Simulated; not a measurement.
**Debugging a many-body input for HfS2 (P-3m1)**

A first try at the G0W0 gap of HfS2 (P-3m1), what the program said, and an input that works.

Calculated with an electronic-structure code; G0W0 on PBE, plane waves, PAW; PAW set soft_1.

## (1) Set-up

It takes space group P-3m1 (No. 164, trigonal). Conventional cell: a = 3.635 Å, b = 3.635 Å, c = 5.850 Å, α = 90.00°, β = 90.00°, γ = 120.00°. Hf has 6 S at 2.55 Å nearest. S has 3 Hf at 2.55 Å nearest. Farther neighbours and most contacts between anions are not listed.

Coordinates:

```cif
data_structure
_symmetry_space_group_name_H-M 'P-3m1'
_symmetry_Int_Tables_number 164
_cell_length_a 3.6350
_cell_length_b 3.6350
_cell_length_c 5.8500
_cell_angle_alpha 90.000
_cell_angle_beta 90.000
_cell_angle_gamma 120.000
_cell_volume 66.94
loop_
_atom_site_label
_atom_site_type_symbol
_atom_site_symmetry_multiplicity
_atom_site_Wyckoff_symbol
_atom_site_fract_x
_atom_site_fract_y
_atom_site_fract_z
_atom_site_occupancy
Hf1 Hf 1 a 0.00000 0.00000 0.00000 1
S1 S 2 d 0.66667 0.33333 0.75306 1
```

Geometry: measured lattice cell, ions relaxed with PBE; the structure entry is the Materials Project's. The runs that relaxed it are not among those shown. Spin-orbit coupling is left out unless a step names it.

## (2) First try

input.yaml reads:

```yaml
crystal:
  lattice:
    - [3.635, 0.0, 0.0]
    - [-1.8175, 3.148002, 0.0]
    - [0.0, 0.0, 5.85]
  atoms:
    - { symbol: Hf, position: [0.0, 0.0, 0.0] }
    - { symbol: S, position: [0.6666666667, 0.3333333333, 0.753059903] }
    - { symbol: S, position: [0.3333333333, 0.6666666667, 0.246940097] }
kpoints:
  mp_grid: { grid: [6, 6, 2] }
hamiltonian:
  xc: pbe
  pseudopotentials: { kind: paw, paw: { folder: soft_1 } }
scf:
  occupations: { method: fermi_dirac, width: 2.0 }
gw:
  n_empty_bands: 70
  ecut_chi: 60
  qp_bands: [v2, c2]
  qp_kpoints: band_edges
  screening: { model: contour_deformation }
```

Launch:

```sh
$ dft run input.yaml --threads 3 --pin off --max-ram 92160MiB --backend cuda --events-out ev --progress --plain --runs-dir out --devices 1 --max-vram 13GiB
```

Numbers of over 12 decimals in the logs are rounded to 6 here.

The program printed:

```text
band count auto-derived: 55 (N_el = 38.0; filled up to band 19; 23 by the electrons, moments and atoms)
GPUs: using 1 of 1 available (devices: 1).
Engine: dft, x86_64-unknown-linux-gnu
Pseudopotentials: kind: paw
Pseudopotential: Hf, paw, valence charge 26, recommended cutoff 420 eV (normal), soft_1/Hf.paw
Pseudopotential: S, paw, valence charge 6, recommended cutoff 420 eV (normal), soft_1/S.paw
Functional definition: PBE
  parameter kappa = 0.804
  parameter beta = 0.066725
  exchange = pbe_x(kappa = kappa, mu = beta*pi^2/3)
  correlation = pbe_c(beta = beta)
device memory: the entry about to start is reckoned to put 1.5 GiB on a device that reports 44.1 GiB free (of which the cap on the GPU budget leaves the run 13.0 GiB)
GPU FFT provider: cuFFT
GPU libraries: cuBLAS 13.8.2, cuFFT 12.4.0, cuSOLVER 12.3.4
Crystal: 3 atoms, lattice volume = 66.941 Å³
Basis set: ecut = 420 eV, 1315 PW (Γ)
Bands: 55, of which v1, the nominal top of the filled ones, is band 19 counted from 1 (18 counted from 0)
Symmetry: 12 space group operations
Space group: P-3m1 (ITA 164), of the structure as read, at distance tolerance 4.1e-5 Å
k-points: 14 of 72
Non-local potential: Hf, projectors of the file, l = 0: 3, l = 1: 2, l = 2: 2, l = 3: 3
Non-local potential: S, projectors of the file, l = 0: 2, l = 1: 2, l = 2: 1
PAW form: soft (Blöchl's): semilocal exchange-correlation on the pseudo side does not see the compensation charge
PAW one-centre angular grid: Hf, 590 points (default); XC on 64 Gauss nodes
PAW one-centre angular grid: S, 110 points (default); XC on 64 Gauss nodes
Initial density: superposition of atomic densities (chi_scale 0.1, normalization cell, long waves kept (reshape's long-wave potential 0.07 eV rms))
Initial wavefunctions: pseudopotential atomic-orbital guess
GPU buffer pool allocated for 25000 grid points (all kernels)
GPU transforms: local potential and band sums: pruned to the plane-wave sphere, on 25×25×40
Functional: x = pbe(κ = 0.804, μ = 0.219515), c = pbe(β = 0.066725)
SCF iter   1: F=—  HF=-17543.523217 eV  |F-HF|=—  |Δ(HF+E_count)|=         —  Δρ=8.86e-2  dr2=1.77e1  ethr=3.10e-3  ⟨swp⟩=6.5  Hψ=3676  notcnv=0
preconditioner: auto → LDOS  [metal: Δε(μ)=0.495 eV  Ē_g=27.050 eV  σ=2.000 eV  W_gap=0.06  n_scr=22 (ndim 8)  ℏωp=24.9 eV  f_vac=0.023  D(μ)=1.77/eV (n_scr^D=10)  β→1.0]
SCF iter   2: F=—  HF=-17540.615911 eV  |F-HF|=—  |Δ(HF+E_count)|=    2.91e0  Δρ=4.99e-2  dr2=2.53e0  ethr=3.10e-3  ⟨swp⟩=2.1  Hψ=1674  notcnv=0
SCF iter   3: F=—  HF=-17540.181860 eV  |F-HF|=—  |Δ(HF+E_count)|=   4.34e-1  Δρ=1.86e-2  dr2=3.30e-1  ethr=3.10e-3  ⟨swp⟩=2.0  Hψ=1093  notcnv=0
SCF iter   4: F=—  HF=-17540.007489 eV  |F-HF|=—  |Δ(HF+E_count)|=   1.74e-1  Δρ=6.31e-3  dr2=3.45e-2  ethr=8.70e-4  ⟨swp⟩=2.0  Hψ=1033  notcnv=0
SCF iter   5: F=—  HF=-17539.994915 eV  |F-HF|=—  |Δ(HF+E_count)|=   1.26e-2  Δρ=1.45e-3  dr2=1.36e-3  ethr=9.08e-5  ⟨swp⟩=2.0  Hψ=895  notcnv=0
SCF iter   6: F=—  HF=-17539.995403 eV  |F-HF|=—  |Δ(HF+E_count)|=   4.88e-4  Δρ=4.12e-4  dr2=8.40e-5  ethr=3.58e-6  ⟨swp⟩=2.9  Hψ=1326  notcnv=0
SCF iter   7: F=—  HF=-17539.995471 eV  |F-HF|=—  |Δ(HF+E_count)|=   6.79e-5  Δρ=5.39e-5  dr2=1.56e-6  ethr=2.21e-7  ⟨swp⟩=3.0  Hψ=1423  notcnv=0
SCF iter   8: F=-17539.995472 eV  HF=-17539.995472 eV  |F-HF|=1.86e-9  |Δ(HF+E_count)|=   1.24e-6  Δρ=4.99e-6  dr2=1.14e-8  ethr=2.63e-10  ⟨swp⟩=5.5  Hψ=3383  notcnv=0
SCF 1 converged in 8 iterations: F = -17539.995472 eV  dr2 = 1.14e-8
[...]
device memory: the entry about to start is reckoned to put 1.9 GiB on a device that reports 57.0 GiB free (of which the cap on the GPU budget leaves the run 13.0 GiB)
NSCF: frozen V_eff on 14 k-points
[...]
device memory: the entry about to start is reckoned to put 1.9 GiB on a device that reports 57.0 GiB free (of which the cap on the GPU budget leaves the run 13.0 GiB)
NSCF: frozen V_eff on 14 k-points
SCF converged after 8 iterations
Free energy (F): -17539.995472 eV
Harris-Foulkes:  -17539.995472 eV  (|F-HF|=1.86e-9)
Internal energy: -17518.897217 eV  (E = F + TS)
E sigma→0 (E₀):  -17529.446345 eV
Entropy (-TS):   -21.098256 eV (-7032.752 meV/atom)
Fermi energy:    9.368283 eV
--- Per-component energies (eV) ---
  E_band       = -192.478604
  E_kinetic    = 633.173362
  E_local      = -9456.155361  (includes V_loc(G=0)·N_el)
  E_nonlocal   = 123.958630
  E_hartree    = 4500.007227
  E_xc         = -444.008831
  E_vxc        = -419.874723  (∫ρ·V_xc dr)
  E_paw        = -8911.446179  (= ΣΔE_a)
  E_vpaw       = -73.590432  (= ΣTr[D̂ρ^β])
  E_aug_tail   = 0.000081  (compensation charges beyond the density's cutoff)
  E_ewald      = -3964.426145
  E_smearing   = -21.098256  (= −TS)
  E_closure    = 0.000000  (closes the sum)
  Σ components = -17539.995472   (vs F -17539.995472, Δ=0.00e0)
--- Band table (eV; the first three rows and the last of 14) ---
  k-point 0: bands = [... 15 lower, 5.6444, 7.9414, 7.9414, 8.0416, 11.1333, 11.1333, 11.6015, 13.7310, ... 32 higher]
  k-point 1: bands = [... 15 lower, 5.7008, 6.1798, 7.7927, 7.7927, 11.0687, 11.0687, 11.7526, 14.5367, ... 32 higher]
  k-point 2: bands = [... 15 lower, 5.7679, 6.5380, 7.4639, 7.9274, 10.8518, 11.7856, 11.9928, 13.7605, ... 32 higher]
  k-point 13: bands = [... 15 lower, 4.6155, 5.9143, 6.4144, 6.4144, 11.9699, 12.2632, 12.2632, 15.1184, ... 32 higher]
```

The job ended after 10 s (1 × NVIDIA H100 80GB HBM3 (shared by 6 runs) with 3 threads of AMD EPYC 7R13 (Zen 3), shared host; peak memory 0.95 GiB).

In the SCF lines HF is the Harris–Foulkes energy and dr2 the Hartree energy of the density residual, in eV; the loop may stop once dr2 is under the threshold and the program's other checks hold. Hψ counts applications of the Hamiltonian.

**Diagnosis.**

The self-consistent loop converged; the step after it was not made.

The fault: smeared occupations of electronvolts. A wide smearing fills conduction states and empties valence ones, so the start is no longer the insulator.

## (3) A better input

Now the one-shot GW correction: screening in the RPA, then the self-energy of the levels asked for. This step takes PAW set soft_1 files.

Edit input.yaml of step 2 so:

```diff
@@ -10,3 +10,3 @@
 kpoints:
-  mp_grid: { grid: [6, 6, 2] }
+  mp_grid: { grid: [6, 6, 4] }
 hamiltonian:
@@ -15,3 +15,3 @@
 scf:
-  occupations: { method: fermi_dirac, width: 2.0 }
+  occupations: { method: fixed }
 gw:
```

The program printed:

```text
GPUs: using 1 of 1 available (devices: 1).
[...]
GPU FFT provider: cuFFT
GPU libraries: cuBLAS 13.8.2, cuFFT 12.4.0, cuSOLVER 12.3.4
Crystal: 3 atoms, lattice volume = 66.941 Å³
Basis set: ecut = 420 eV, 1315 PW (Γ)
Bands: 23, of which v1, the nominal top of the filled ones, is band 19 counted from 1 (18 counted from 0)
[... 1 set-up line as in the run before ...]
[...]
k-points: 24 of 144
[...]
GPU buffer pool allocated for 25000 grid points (all kernels)
[...]
SCF iter   1: F=—  HF=-17532.466025 eV  |F-HF|=—  |Δ(HF+E_count)|=         —  Δρ=5.92e-2  dr2=6.70e0  ethr=3.10e-3  ⟨swp⟩=4.1  Hψ=2213  notcnv=0  defer=43
[...]
SCF iter   9: F=-17531.001209 eV  HF=-17531.001209 eV  |F-HF|=1.52e-7  |Δ(HF+E_count)|=   1.86e-6  Δρ=8.67e-6  dr2=6.64e-8  ethr=2.63e-10  ⟨swp⟩=7.5  Hψ=2521  notcnv=0
SCF 1 converged in 9 iterations: F = -17531.001209 eV  dr2 = 6.64e-8
[...]
0    18      8.4037   -18.6831     2.1320   -16.3914  0.7559     8.2437     8.2441  root
     0    19      8.5515   -18.4225     2.1688   -16.0859  0.7508     8.3831     8.3836  root
     0    20     10.4421   -10.7833    -4.3962   -15.9370  0.7585    11.2137    11.1995  root
     0    21     10.4421   -10.7833    -4.3962   -15.9370  0.7585    11.2137    11.1995  root
     1    18      8.3303   -18.6264     2.1558   -16.3022  0.7550     8.1614     8.1619  root
     1    19      8.3303   -18.6264     2.1558   -16.3022  0.7550     8.1614     8.1619  root
     1    20     10.4188   -10.7349    -4.3847   -15.8722  0.7590    11.1852    11.1714  root
     1    21     10.4188   -10.7349    -4.3847   -15.8722  0.7590    11.1852    11.1714  root
[...]
23    18      6.6836   -18.6496     2.8544   -15.6034  0.7158     6.4909     6.4918  root
    23    19      6.6836   -18.6496     2.8544   -15.6034  0.7158     6.4909     6.4918  root
    23    20     11.2409   -10.4860    -4.8892   -16.1276  0.7464    12.0101    11.9933  root
    23    21     11.7936   -10.5415    -4.8166   -16.0866  0.7368    12.5393    12.5221  root
[key lines of the parts left out:]
SCF converged after 9 iterations
Free energy (F): -17531.001209 eV
Fermi energy:    8.551468 eV
```

Elapsed: 20 s, on 1 × NVIDIA H100 80GB HBM3 (shared by 6 runs) with 3 threads; peak memory 1.1 GiB; 25 s of CPU time.

Numbers from this step:

* bands summed: 89
* RPA ε∞ on this mesh (eigenvalues): 4.998, 11.56, 11.56
* plane waves in the screening matrix: 67
* q-points in the mesh: 144
* G0W0 gap on the mesh: 1.763 eV
* k of the valence top: 0, 0, 0
* k of the conduction bottom: 0, -0.5, -0.5
* starting gap on the mesh: 0.9897 eV
* Z at the valence top: 0.7508
* Z at the conduction bottom: 0.7663
* least direct G0W0 gap on the computed points: 2.707 eV

The gap on the mesh goes from 0.99 eV to 1.76 eV, a correction of +0.77 eV. Between the two edge states, bare exchange in place of the xc potential would open the gap by 6.70 eV, and correlation takes back 5.93 eV.

## (4) Results

```
first try  : the many-body step was refused after 10 s
better run : G0W0 gap on the mesh 1.76 eV (6×6×4 mesh, 70 empty bands, screening to 60 eV, PAW set soft_1 files)
```

In words: The second run differs in: mesh and smearing (eV). Bands and cutoff are finite, so the gap is not at the basis limit. The miss can reach some tenths of an eV and take either sign; the mesh is an error of its own. The 6×6×4 mesh is coarse for this cell (its supercell is 22 Å along the shortest edge). The RPA ε∞ on it, from the PBE start, is 5.00 and 11.56; such meshes misread the long-range screening, most where the gap is narrow. The many-body steps are scalar-relativistic: spin-orbit coupling is not in them.

[Paths, hosts, dates, memory and timing lines, banners, echoed tables and standing remarks are left out of the program output.]

[Logs are printed without paths, hosts, clocks, repeated set-up lines and the standing remarks that a program may print on its own settings, such as how far it seeks lower states.]

[Runs of the session that timed out or met a known fault of the program may be left out.]

[Cells called generated may have been cut or substituted from an entry of the Crystallography Open Database or the Materials Project.]

[Hosts, paths, dates, database ids (printed as entryN), source tags and the programs' standing remarks are cut or masked in the printed files.]
